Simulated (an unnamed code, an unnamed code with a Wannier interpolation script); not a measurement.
**Ge3N4 (Fd-3m): quasiparticle bands by Wannier interpolation**

Wanted: quasiparticle gap and band widths of Ge3N4 (Fd-3m) over the whole zone.

Program: the unnamed code. Level of theory: LDA, Wannier functions and G0W0, plane waves, PAW. Results are calculated unless marked as measured.

## 1. Set-up

Symmetry: Fd-3m, No. 227, cubic system. The conventional cell has a = 8.309 Å, b = 8.309 Å, c = 8.309 Å, α = 90.00°, β = 90.00°, γ = 90.00°. Ge has 6 N at 2.01 Å nearest. Nearest to Ge lie 4 N at 1.92 Å. Nearest to N lie 4 Ge at 1.92 to 2.01 Å. Farther neighbours and most contacts between anions are not listed.

Structure file:

```cif
data_structure
_symmetry_space_group_name_H-M 'P 1'
_symmetry_Int_Tables_number 1
_cell_length_a 5.8754
_cell_length_b 5.8754
_cell_length_c 5.8754
_cell_angle_alpha 60.000
_cell_angle_beta 60.000
_cell_angle_gamma 60.000
_cell_volume 143.42
loop_
_atom_site_label
_atom_site_type_symbol
_atom_site_fract_x
_atom_site_fract_y
_atom_site_fract_z
_atom_site_occupancy
Ge1 Ge 0.62500 0.62500 0.62500 1
Ge2 Ge 0.12500 0.62500 0.62500 1
Ge3 Ge 0.62500 0.62500 0.12500 1
Ge4 Ge 0.62500 0.12500 0.62500 1
Ge5 Ge 0.00000 0.00000 0.00000 1
Ge6 Ge 0.25000 0.25000 0.25000 1
N7 N 0.38320 0.38320 0.38320 1
N8 N 0.39960 0.86680 0.86680 1
N9 N 0.38320 0.38320 0.85040 1
N10 N 0.86680 0.39960 0.86680 1
N11 N 0.85040 0.38320 0.38320 1
N12 N 0.86680 0.86680 0.86680 1
N13 N 0.38320 0.85040 0.38320 1
N14 N 0.86680 0.86680 0.39960 1
```

The cell and positions come from the Crystallography Open Database and are kept as given unless a step says otherwise. This is not the form that Ge3N4 usually takes at ambient conditions. The default PAW set here is soft_2. Its files were made with PBE.

## 2. LDA bands

Levels along a band path, at the cheap level, show where the edges lie and whether the meshes to come will hold them.

This step: DFT, LDA, plane waves, PAW.

File input.yaml:

```yaml
crystal:
  lattice:
    - [0.0, 4.15455, 4.15455]
    - [4.15455, 0.0, 4.15455]
    - [4.15455, 4.15455, 0.0]
  atoms:
    - { symbol: Ge, position: [0.625, 0.625, 0.625] }
    - { symbol: Ge, position: [0.125, 0.625, 0.625] }
    - { symbol: Ge, position: [0.625, 0.625, 0.125] }
    - { symbol: Ge, position: [0.625, 0.125, 0.625] }
    - { symbol: Ge, position: [0.0, 0.0, 0.0] }
    - { symbol: Ge, position: [0.25, 0.25, 0.25] }
    - { symbol: "N", position: [0.3832, 0.3832, 0.3832] }
    - { symbol: "N", position: [0.3996, 0.8668, 0.8668] }
    - { symbol: "N", position: [0.3832, 0.3832, 0.8504] }
    - { symbol: "N", position: [0.8668, 0.3996, 0.8668] }
    - { symbol: "N", position: [0.8504, 0.3832, 0.3832] }
    - { symbol: "N", position: [0.8668, 0.8668, 0.8668] }
    - { symbol: "N", position: [0.3832, 0.8504, 0.3832] }
    - { symbol: "N", position: [0.8668, 0.8668, 0.3996] }
kpoints:
  mp_grid: { grid: [4, 4, 4] }
  band_path:
    path:
      - [[0.0, 0.0, 0.0], [0.5, 0.0, 0.5], [0.625, 0.25, 0.625]]
      - [[0.375, 0.375, 0.75], [0.0, 0.0, 0.0], [0.5, 0.5, 0.5], [0.5, 0.25, 0.75], [0.5, 0.0, 0.5]]
    npoints: 10
hamiltonian:
  xc: lda
scf:
  occupations: { method: fermi_dirac, width: 0.02 }
  n_extra_bands: 76
output:
  eigenvalues: true
  fatbands: true
  write_density: true
  write_potential: true
  elf: true
  volumetric_format: npy
```

Started as:

```bash
$ dft run input.yaml --threads 3 --pin off --max-ram 92160MiB --backend cuda --events-out ev --progress --plain --runs-dir out --devices 1 --max-vram 13GiB  # rebuilt from the run's record
```

Numbers of over 12 decimals in the logs are rounded to 6 here.

What it wrote:

```text
scf.n_extra_bands = 76 over 62 filled bands (N_el = 124.0): the run solves 138 bands
GPUs: using 1 of 1 available (devices: 1).
Engine: dft, x86_64-unknown-linux-gnu
Pseudopotentials: kind: paw
Pseudopotential: Ge, paw, valence charge 14, recommended cutoff 420 eV (normal), Ge.paw
Pseudopotential: N, paw, valence charge 5, recommended cutoff 420 eV (normal), N.paw
Functional definition: SPW92
  exchange = slater_x
  correlation = pw_c
device memory: the entry about to start is reckoned to put 5.9 GiB on a device that reports 41.1 GiB free (of which the cap on the GPU budget leaves the run 13.0 GiB)
GPU FFT provider: cuFFT
GPU libraries: cuBLAS 13.8.2, cuFFT 12.4.0, cuSOLVER 12.3.4
Crystal: 14 atoms, lattice volume = 143.417 Å³
Basis set: ecut = 420 eV, 2741 PW (Γ)
Bands: 138, of which v1, the nominal top of the filled ones, is band 62 counted from 1 (61 counted from 0)
Symmetry: 48 space group operations
Space group: Fd-3m (ITA 227), of the structure as read, at distance tolerance 5.2e-5 Å
k-points: 8 of 64
Non-local potential: Ge, projectors of the file, l = 0: 2, l = 1: 2, l = 2: 3, l = 3: 1
Non-local potential: N, projectors of the file, l = 0: 2, l = 1: 2, l = 2: 1
PAW form: soft (Blöchl's): semilocal exchange-correlation on the pseudo side does not see the compensation charge
PAW frozen core: Ge, regenerated for the run's functional, and the local potential with it (the file was generated under x = pbe(κ = 0.804, μ = 0.219515), c = pbe(β = 0.066725))
PAW frozen core: N, regenerated for the run's functional, and the local potential with it (the file was generated under x = pbe(κ = 0.804, μ = 0.219515), c = pbe(β = 0.066725))
PAW one-centre angular grid: Ge, 590 points (default); XC on 64 Gauss nodes
PAW one-centre angular grid: N, 110 points (default); XC on 64 Gauss nodes
Initial density: superposition of atomic densities (neutral atoms: chi_scale 0, normalization atom), corrected by the library's trained network
Initial wavefunctions: pseudopotential atomic-orbital guess
GPU buffer pool allocated for 64000 grid points (all kernels)
GPU transforms: local potential and band sums: pruned to the plane-wave sphere, on 40×40×40
Functional: x = slater, c = lda
SCF iter   1: F=—  HF=-28286.816325 eV  |F-HF|=—  |Δ(HF+E_count)|=         —  Δρ=1.25e-2  dr2=2.23e-1  ethr=1.77e-3  ⟨swp⟩=6.0  Hψ=5221  notcnv=0  defer=216
preconditioner: auto → Resta (q_TF=auto, 2.663 Å⁻¹)  ε∞=2.1  [insulator: Δε(μ)=1.822 eV  Ē_g=32.946 eV  σ=0.020 eV  W_gap=1.00  n_scr=58 (ndim 8)  ℏωp=34.5 eV  f_vac=0.000  D(μ)=0.00/eV (n_scr^D=0)  ε∞_Penn≈2.1]
SCF iter   2: F=—  HF=-28286.761138 eV  |F-HF|=—  |Δ(HF+E_count)|=   5.52e-2  Δρ=6.09e-3  dr2=5.44e-2  ethr=1.80e-4  ⟨swp⟩=2.0  Hψ=1312  notcnv=0  defer=481
SCF iter   3: F=—  HF=-28286.745048 eV  |F-HF|=—  |Δ(HF+E_count)|=   1.61e-2  Δρ=5.82e-4  dr2=2.92e-4  ethr=4.39e-5  ⟨swp⟩=2.0  Hψ=836  notcnv=0  defer=555
SCF iter   4: F=—  HF=-28286.745061 eV  |F-HF|=—  |Δ(HF+E_count)|=   1.38e-5  Δρ=1.04e-4  dr2=1.03e-5  ethr=2.36e-7  ⟨swp⟩=2.0  Hψ=1016  notcnv=0  defer=555
SCF iter   5: F=—  HF=-28286.744914 eV  |F-HF|=—  |Δ(HF+E_count)|=   1.47e-4  Δρ=3.31e-5  dr2=8.05e-7  ethr=8.32e-9  ⟨swp⟩=2.0  Hψ=1041  notcnv=0  defer=555
SCF iter   6: F=-28286.744913 eV  HF=-28286.744913 eV  |F-HF|=1.77e-8  |Δ(HF+E_count)|=   5.53e-7  Δρ=9.10e-6  dr2=6.96e-8  ethr=8.06e-11  ⟨swp⟩=9.8  Hψ=5634  notcnv=0
SCF 1 converged in 6 iterations: F = -28286.744913 eV  dr2 = 6.96e-8
[...]
device memory: the entry about to start is reckoned to put 4.5 GiB on a device that reports 41.1 GiB free (of which the cap on the GPU budget leaves the run 13.0 GiB)
NSCF: frozen V_eff on 62 k-points
SCF converged after 6 iterations
Free energy (F): -28286.744913 eV
Harris-Foulkes:  -28286.744913 eV  (|F-HF|=1.77e-8)
Internal energy: -28286.744913 eV  (E = F + TS)
E sigma→0 (E₀):  -28286.744913 eV
Fermi energy:    12.206565 eV
--- Per-component energies (eV) ---
  E_band       = -465.644330
  E_kinetic    = 1720.424291
  E_local      = -14082.651343  (includes V_loc(G=0)·N_el)
  E_nonlocal   = 2935.198251
  E_hartree    = 6036.071946
  E_xc         = -924.696022
  E_vxc        = -997.627737  (∫ρ·V_xc dr)
  E_paw        = -12622.479119  (= ΣΔE_a)
  E_vpaw       = -2113.146095  (= ΣTr[D̂ρ^β])
  E_aug_tail   = 0.003205  (compensation charges beyond the density's cutoff)
  E_ewald      = -11360.706431
  E_core_change = 12.090310  (= ΣΔE_core)
  E_smearing   = -0.000000  (= −TS)
  E_closure    = 0.000000  (closes the sum)
  Σ components = -28286.744913   (vs F -28286.744913, Δ=0.00e0)
--- Band table (eV; the first three rows and the last of 8) ---
  k-point 0: bands = [... 58 lower, 10.9330, 11.2279, 11.2279, 11.2279, 13.1270, 13.2065, 13.2065, 13.2065, ... 72 higher]
  k-point 1: bands = [... 58 lower, 10.6505, 10.9688, 11.1365, 11.1365, 13.7606, 14.1756, 14.1756, 14.5557, ... 72 higher]
  k-point 2: bands = [... 58 lower, 10.5429, 10.6736, 11.1369, 11.1369, 14.6675, 14.7603, 15.7869, 15.7869, ... 72 higher]
  k-point 7: bands = [... 58 lower, 10.0650, 10.0650, 10.8178, 10.8178, 16.1736, 16.1736, 16.7008, 16.7008, ... 72 higher]
```

Run time: 5 s. Hardware: 1 × NVIDIA H100 80GB HBM3 (shared by 6 runs) with 3 threads of AMD EPYC 7R13 (Zen 3), shared host; peak memory 1 GiB.

In the SCF lines HF is the Harris–Foulkes energy and dr2 the Hartree energy of the density residual, in eV; the loop may stop once dr2 is under the threshold and the program's other checks hold. Hψ counts applications of the Hamiltonian.

Numbers from this step:

```yaml
filled_bands: 62
gap: 1.891 eV
valence_top_at: k = (0.300, 0.300, 0.600)
conduction_bottom_at: Γ
least_direct_gap: 1.899 eV
```

The gap is indirect, with the least direct gap 0.008 eV higher.

Electronic bands along the path, in eV, zero at the top of the highest nominally filled band:

| point | band 59 | band 60 | band 61 | band 62 | band 63 | band 64 | band 65 | band 66 |
| --- | --- | --- | --- | --- | --- | --- | --- | --- |
| Γ | -0.30 | -0.01 | -0.01 | -0.01 | 1.89 | 1.97 | 1.97 | 1.97 |
| halfway | -0.73 | -0.73 | -0.22 | -0.07 | 2.84 | 3.48 | 3.48 | 3.54 |
| X | -0.97 | -0.97 | -0.16 | -0.16 | 4.60 | 4.60 | 5.32 | 5.32 |
| halfway | -1.19 | -1.03 | -0.30 | -0.12 | 4.64 | 4.69 | 5.28 | 5.35 |
| U | -1.46 | -1.14 | -0.59 | -0.05 | 4.61 | 4.69 | 5.33 | 5.40 |
| jump to K | -1.46 | -1.14 | -0.59 | -0.05 | 4.61 | 4.69 | 5.33 | 5.40 |
| halfway | -0.64 | -0.63 | -0.37 | -0.04 | 3.03 | 3.21 | 3.41 | 3.80 |
| Γ | -0.30 | -0.01 | -0.01 | -0.01 | 1.89 | 1.97 | 1.97 | 1.97 |
| halfway | -0.59 | -0.27 | -0.10 | -0.10 | 2.52 | 2.94 | 2.94 | 3.32 |
| L | -0.69 | -0.56 | -0.10 | -0.10 | 3.43 | 3.52 | 4.55 | 4.55 |
| halfway | -1.16 | -0.83 | -0.40 | -0.14 | 4.18 | 4.19 | 4.84 | 5.05 |
| W | -1.17 | -1.17 | -0.42 | -0.42 | 4.94 | 4.94 | 5.46 | 5.46 |
| halfway | -1.25 | -1.25 | -0.26 | -0.26 | 4.75 | 4.75 | 5.33 | 5.33 |
| X | -0.97 | -0.97 | -0.16 | -0.16 | 4.60 | 4.60 | 5.32 | 5.32 |

Electrostatic potential energy in the ac plane at fractional y = 0.383, with atoms of N within 0.2 Å of it. With pseudopotentials it is smooth inside the atoms' cores, unlike the true potential.

Ten even steps from '_' (-52 eV) to '@' (15 eV), each cell a mean:
```
@@@@@@@@##==**@@@@@@@@@@++::==%%
@@@@@@@@**..__++@@@@@@@@**____==
%%@@@@@@%%--__..##@@@@@@%%--__::
%%@@@@@@@@##==--##@@@@@@@@%%**++
@@@@@@@@@@@@%%%%%%@@@@@@@@@@@@@@
@@@@@@@@@@@@@@@@@@@@@@@@@@@@@@@@
@@@@@@@@@@@@@@@@@@@@@@@@@@@@@@@@
@@@@@@@@%%##%%@@@@@@@@%%####@@@@
@@@@@@@@**::::##@@@@@@%%--..++@@
@@@@%%@@##..__::%%@@@@%%==____**
%%######%%++..::##@@@@@@##--..==
%%##++++**%%##**%%@@@@@@@@%%**##
@@%%++==++##@@@@@@@@@@@@@@@@@@@@
@@@@##++++##%%@@@@@@@@@@@@@@@@@@
@@@@@@%%####@@@@@@@@@@@@@@@@@@@@
@@@@@@@@%%%%@@@@@@@@@@@@%%%%@@@@
```
Columns run along a (5.9 Å; values clipped at the 3rd and 97th percentile), rows up along c (5.9 Å). Atoms in or near the plane, at fractional coordinates: N at (0.38, 0.38), N at (0.38, 0.85), N at (0.87, 0.87), N at (0.85, 0.38).

Valence density in the ac plane at fractional y = 0.383, with atoms of N within 0.2 Å of it. It is the smooth field of the valence electrons, not physical close to the nuclei.

Values in e/Å³, 16 rows by 16 columns, each cell a mean:
```
0.2 0.1 0.2 0.5 1.3 2.0 1.6 0.6 0.2 0.1 0.2 0.6 1.7 2.6 2.0 0.8
0.6 0.2 0.2 0.4 1.5 3.1 3.2 1.9 0.5 0.2 0.2 0.5 1.6 3.3 3.4 2.0
1.0 0.3 0.2 0.3 1.0 2.6 3.5 3.0 1.1 0.4 0.2 0.3 0.9 2.3 3.3 2.6
0.9 0.4 0.2 0.2 0.5 1.2 2.2 2.3 1.2 0.5 0.3 0.2 0.4 0.9 1.6 1.7
0.5 0.3 0.2 0.2 0.3 0.4 0.7 1.0 0.7 0.4 0.3 0.2 0.2 0.3 0.5 0.6
0.2 0.2 0.2 0.2 0.3 0.3 0.3 0.4 0.4 0.3 0.3 0.3 0.3 0.2 0.2 0.2
0.1 0.1 0.2 0.3 0.5 0.5 0.3 0.2 0.2 0.2 0.3 0.4 0.5 0.4 0.2 0.1
0.1 0.1 0.2 0.4 1.0 1.3 0.9 0.4 0.2 0.2 0.4 0.7 1.2 1.1 0.5 0.2
0.2 0.1 0.2 0.5 1.5 2.9 2.6 1.2 0.4 0.2 0.4 1.0 2.3 3.0 1.9 0.6
0.5 0.3 0.3 0.5 1.3 3.0 3.5 2.6 0.9 0.3 0.3 0.7 2.2 3.5 3.2 1.6
0.8 0.5 0.5 0.5 0.8 1.8 3.0 2.9 1.3 0.5 0.3 0.4 1.2 2.6 3.1 2.0
0.8 0.6 0.9 1.1 0.8 0.8 1.3 1.5 1.0 0.5 0.3 0.3 0.5 1.0 1.5 1.3
0.4 0.5 0.9 1.6 1.1 0.5 0.5 0.5 0.4 0.3 0.2 0.2 0.2 0.3 0.4 0.5
0.2 0.2 0.4 0.9 0.9 0.5 0.3 0.2 0.2 0.2 0.2 0.2 0.2 0.2 0.2 0.2
0.1 0.1 0.2 0.5 0.6 0.5 0.3 0.1 0.1 0.1 0.2 0.3 0.4 0.3 0.2 0.1
0.1 0.1 0.2 0.4 0.8 0.8 0.5 0.2 0.1 0.1 0.2 0.5 0.9 1.0 0.6 0.2
```
Columns run along a (5.9 Å), rows up along c (5.9 Å). Atoms in or near the plane, at fractional coordinates: N at (0.38, 0.38), N at (0.38, 0.85), N at (0.87, 0.87), N at (0.85, 0.38).

## 3. Wannier functions (Ge:4s Ge:4p N:2p) on 8×8×8

Localised functions give a small Hamiltonian that interpolates between mesh points at no cost.

This step: maximally localised Wannier functions, LDA, plane waves, PAW.

input.yaml, the sections that differ from step 2:

```yaml
kpoints:
  mp_grid: { grid: [4, 4, 4] }
scf:
  occupations: { method: fixed }
  n_extra_bands: 76
output:
  wannier:
    kmesh: [8, 8, 8]
    projections:
      - { species: Ge, l: s, shell: 4 }
      - { species: Ge, l: p, shell: 4 }
      - { species: "N", l: p, shell: 2 }
    minimise: true
    write_hr: true
    seedname: w
    conv_tol: 1.0e-07
    max_iter: 4000
    disentanglement:
      window: [0.53, 25.35]
      frozen_window: [0.53, 16.13]
      conv_tol: 1.0e-08
# crystal, hamiltonian: as in step 2
```

What it wrote:

```text
[...]
GPUs: using 1 of 1 available (devices: 1).
[...]
GPU FFT provider: cuFFT
GPU libraries: cuBLAS 13.8.2, cuFFT 12.4.0, cuSOLVER 12.3.4
Crystal: 14 atoms, lattice volume = 143.417 Å³
Basis set: ecut = 420 eV, 2741 PW (Γ)
Bands: 138, of which v1, the nominal top of the filled ones, is band 62 counted from 1 (61 counted from 0)
Symmetry: 48 space group operations
[...]
k-points: 8 of 64
[...]
GPU buffer pool allocated for 64000 grid points (all kernels)
[...]
SCF iter   1: F=—  HF=-28286.816376 eV  |F-HF|=—  |Δ(HF+E_count)|=         —  Δρ=1.25e-2  dr2=2.22e-1  ethr=1.77e-3  ⟨swp⟩=4.6  Hψ=3745  notcnv=0  defer=576
[...]
SCF iter   7: F=-28286.744913 eV  HF=-28286.744913 eV  |F-HF|=2.06e-8  |Δ(HF+E_count)|=   3.40e-8  Δρ=2.66e-6  dr2=1.54e-8  ethr=8.06e-11  ⟨swp⟩=2.1  Hψ=1741  notcnv=0
SCF 1 converged in 7 iterations: F = -28286.744913 eV  dr2 = 1.54e-8
[...]
NSCF: frozen V_eff on 8 k-points
the band table was solved once the SCF had ended and its energy, with any forces and stress, was formed, with the checks that follow a solve (3676 applications of the Hamiltonian). They found nothing against the state; the energy, forces and stress were not computed again (output.eigenvalues in the input reference)
[...]
the Wannier pass solved 32 of the 512 points of its mesh, and has the states at the others by symmetry: states obtained by the crystal's operations at points that were solved too leave a residual of 3.56e-13 eV (read by the count's bands and the next), within 5.56e-6 eV
SCF converged after 7 iterations
Free energy (F): -28286.744913 eV
[...]
Internal energy: -28286.744913 eV  (E = F + TS)
E sigma→0 (E₀):  -28286.744913 eV
Fermi energy:    11.232043 eV
[...]
--- Band table (eV; the first three rows and the last of 8) ---
  k-point 0: bands = [... 58 lower, 10.9330, 11.2279, 11.2279, 11.2279, 13.1269, 13.2065, 13.2065, 13.2065, ... 72 higher]
  k-point 1: bands = [... 58 lower, 10.6504, 10.9688, 11.1365, 11.1365, 13.7606, 14.1756, 14.1756, 14.5557, ... 72 higher]
  k-point 2: bands = [... 58 lower, 10.5429, 10.6735, 11.1369, 11.1369, 14.6674, 14.7602, 15.7869, 15.7869, ... 72 higher]
  k-point 7: bands = [... 58 lower, 10.0650, 10.0650, 10.8178, 10.8178, 16.1736, 16.1736, 16.7008, 16.7008, ... 72 higher]
Wannier search: line search 1 of at most 4000: gauge-dependent spread (as the search counts it) 17.1048337 Å², largest recent change 2.5e0 Å² and fall left 5.9e-3 Å² against conv_tol 1.0e-7 Å², 0 stops escaped
```

Wall time 60 s (1 × NVIDIA H100 80GB HBM3 (shared by 6 runs) with 3 threads); peak memory 2.7 GiB.

This step gave:

- gauge-invariant spread: 66.06 Å²
- diagonal spread: 0.01046 Å²
- off-diagonal spread: 8.045 Å²
- total spread: 74.12 Å²
- least projectability: 0.1387
- localisation steps: 80
- disentanglement steps: 249
- r.m.s. interpolation error: 2.17e-4 eV
- r.m.s. error near the gap: 2.98e-4 eV

Near the gap the model misses directly solved bands by 0.3 meV r.m.s. and by 2 meV at most in the window tested. This tests the starting bands, not the corrections carried with them.

Wannier functions, by row, the first 40 of 48 rows:

| function | x (Å) | y (Å) | z (Å) | spread (Å²) | nearest atom | distance (Å) |
| --- | --- | --- | --- | --- | --- | --- |
| 1 | 5.467 | 4.855 | 5.465 | 2.05 | Ge1 | 0.513 |
| 2 | 4.887 | 3.422 | 3.364 | 2.395 | Ge2 | 0.499 |
| 3 | 2.824 | 3.396 | 5.505 | 2.077 | Ge3 | 0.511 |
| 4 | 2.828 | 5.481 | 2.828 | 2.401 | Ge4 | 0.498 |
| 5 | -0.46 | -0.46 | 0.46 | 1.963 | Ge5 | 0.797 |
| 6 | 2.538 | 1.617 | 2.538 | 1.962 | Ge6 | 0.798 |
| 7 | 4.887 | 4.945 | 4.887 | 2.395 | Ge1 | 0.499 |
| 8 | 5.505 | 5.486 | 4.914 | 2.077 | Ge1 | 0.511 |
| 9 | 4.914 | 5.484 | 5.506 | 2.077 | Ge1 | 0.511 |
| 10 | 5.506 | 3.396 | 2.824 | 2.077 | Ge2 | 0.511 |
| 11 | 5.466 | 2.843 | 3.454 | 2.05 | Ge2 | 0.513 |
| 12 | 4.913 | 2.804 | 2.824 | 2.077 | Ge2 | 0.511 |
| 13 | 3.364 | 3.422 | 4.887 | 2.395 | Ge3 | 0.499 |
| 14 | 2.824 | 2.803 | 4.914 | 2.077 | Ge3 | 0.511 |
| 15 | 3.454 | 2.843 | 5.466 | 2.05 | Ge3 | 0.513 |
| 16 | 2.815 | 4.9 | 3.409 | 2.065 | Ge4 | 0.512 |
| 17 | 3.409 | 5.494 | 3.409 | 2.065 | Ge4 | 0.512 |
| 18 | 3.409 | 4.9 | 2.815 | 2.065 | Ge4 | 0.512 |
| 19 | 0.46 | -0.46 | -0.46 | 1.963 | Ge5 | 0.797 |
| 20 | -0.46 | 0.46 | -0.46 | 1.974 | Ge5 | 0.797 |
| 21 | 0.46 | 0.46 | 0.46 | 1.963 | Ge5 | 0.797 |
| 22 | 1.617 | 2.538 | 2.538 | 1.973 | Ge6 | 0.798 |
| 23 | 1.617 | 1.617 | 1.617 | 1.973 | Ge6 | 0.798 |
| 24 | 2.538 | 2.538 | 1.617 | 1.973 | Ge6 | 0.798 |
| 25 | 3.187 | 3.187 | 3.141 | 1.001 | N7 | 0.044 |
| 26 | 3.141 | 3.187 | 3.187 | 1.001 | N7 | 0.044 |
| 27 | 3.188 | 3.141 | 3.188 | 0.996 | N7 | 0.043 |
| 28 | 7.199 | 5.264 | 5.218 | 1.002 | N8 | 0.044 |
| 29 | 7.246 | 5.265 | 5.265 | 0.997 | N8 | 0.044 |
| 30 | 7.199 | 5.218 | 5.265 | 0.997 | N8 | 0.044 |
| 31 | 5.122 | 5.122 | 3.141 | 1.001 | N9 | 0.044 |
| 32 | 5.168 | 5.122 | 3.188 | 0.996 | N9 | 0.043 |
| 33 | 5.122 | 5.168 | 3.187 | 1.001 | N9 | 0.044 |
| 34 | 5.265 | 7.199 | 5.217 | 0.997 | N10 | 0.044 |
| 35 | 5.217 | 7.199 | 5.265 | 0.997 | N10 | 0.044 |
| 36 | 5.265 | 7.246 | 5.265 | 0.997 | N10 | 0.044 |
| 37 | 3.188 | 5.122 | 5.168 | 0.996 | N11 | 0.043 |
| 38 | 3.141 | 5.122 | 5.122 | 1.001 | N11 | 0.044 |
| 39 | 3.187 | 5.168 | 5.122 | 1.001 | N11 | 0.044 |
| 40 | 7.199 | 7.199 | 7.246 | 0.997 | N12 | 0.044 |

Frozen up to 4.89 eV; above it the model need not follow the bands. Electronic bands along the path, in eV, zero at the valence-band top:

| point | band 59 | band 60 | band 61 | band 62 | band 63 | band 64 | band 65 | band 66 |
| --- | --- | --- | --- | --- | --- | --- | --- | --- |
| Γ | -0.30 | -0.01 | -0.01 | -0.01 | 1.89 | 1.97 | 1.97 | 1.97 |
| halfway | -0.73 | -0.73 | -0.22 | -0.07 | 2.84 | 3.48 | 3.48 | 3.54 |
| X | -0.97 | -0.97 | -0.16 | -0.16 | 4.60 | 4.60 | 5.32 | 5.32 |
| halfway | -1.19 | -1.03 | -0.30 | -0.12 | 4.64 | 4.69 | 5.28 | 5.35 |
| U | -1.46 | -1.14 | -0.59 | -0.05 | 4.61 | 4.69 | 5.33 | 5.42 |
| jump to K | -1.46 | -1.14 | -0.59 | -0.05 | 4.61 | 4.69 | 5.33 | 5.42 |
| halfway | -0.64 | -0.63 | -0.37 | -0.04 | 3.03 | 3.21 | 3.41 | 3.80 |
| Γ | -0.30 | -0.01 | -0.01 | -0.01 | 1.89 | 1.97 | 1.97 | 1.97 |
| halfway | -0.59 | -0.27 | -0.10 | -0.10 | 2.52 | 2.94 | 2.94 | 3.32 |
| L | -0.69 | -0.56 | -0.10 | -0.10 | 3.43 | 3.52 | 4.55 | 4.55 |
| halfway | -1.16 | -0.83 | -0.40 | -0.14 | 4.18 | 4.19 | 4.84 | 5.06 |
| W | -1.17 | -1.17 | -0.42 | -0.42 | 4.94 | 4.94 | 5.46 | 5.46 |
| halfway | -1.25 | -1.25 | -0.26 | -0.26 | 4.75 | 4.75 | 5.33 | 5.33 |
| X | -0.97 | -0.97 | -0.16 | -0.16 | 4.60 | 4.60 | 5.32 | 5.32 |

The same for Kohn-Sham, solved directly:

```csv
point,band 59,band 60,band 61,band 62,band 63,band 64,band 65,band 66
Γ,-0.30,-0.01,-0.01,-0.01,1.89,1.97,1.97,1.97
X,-0.97,-0.97,-0.16,-0.16,4.60,4.60,5.32,5.32
U,-1.46,-1.14,-0.59,-0.05,4.61,4.69,5.33,5.40
K,-1.46,-1.14,-0.59,-0.05,4.61,4.69,5.33,5.40
Γ,-0.30,-0.01,-0.01,-0.01,1.89,1.97,1.97,1.97
L,-0.69,-0.56,-0.10,-0.10,3.43,3.52,4.55,4.55
W,-1.17,-1.17,-0.42,-0.42,4.94,4.94,5.46,5.46
X,-0.97,-0.97,-0.16,-0.16,4.60,4.60,5.32,5.32
```

(Part 1 of 2 ends here.)

[Paths, hosts, dates, memory and timing lines, banners, echoed tables and standing remarks are left out of the program output.]

[Logs are printed without paths, hosts, clocks, repeated set-up lines and the standing remarks that a program may print on its own settings, such as how far it seeks lower states.]

[Runs of the session that timed out or met a known fault of the program may be left out.]

[Hosts, paths, dates, database ids (printed as entryN), source tags and the programs' standing remarks are cut or masked in the printed files.]
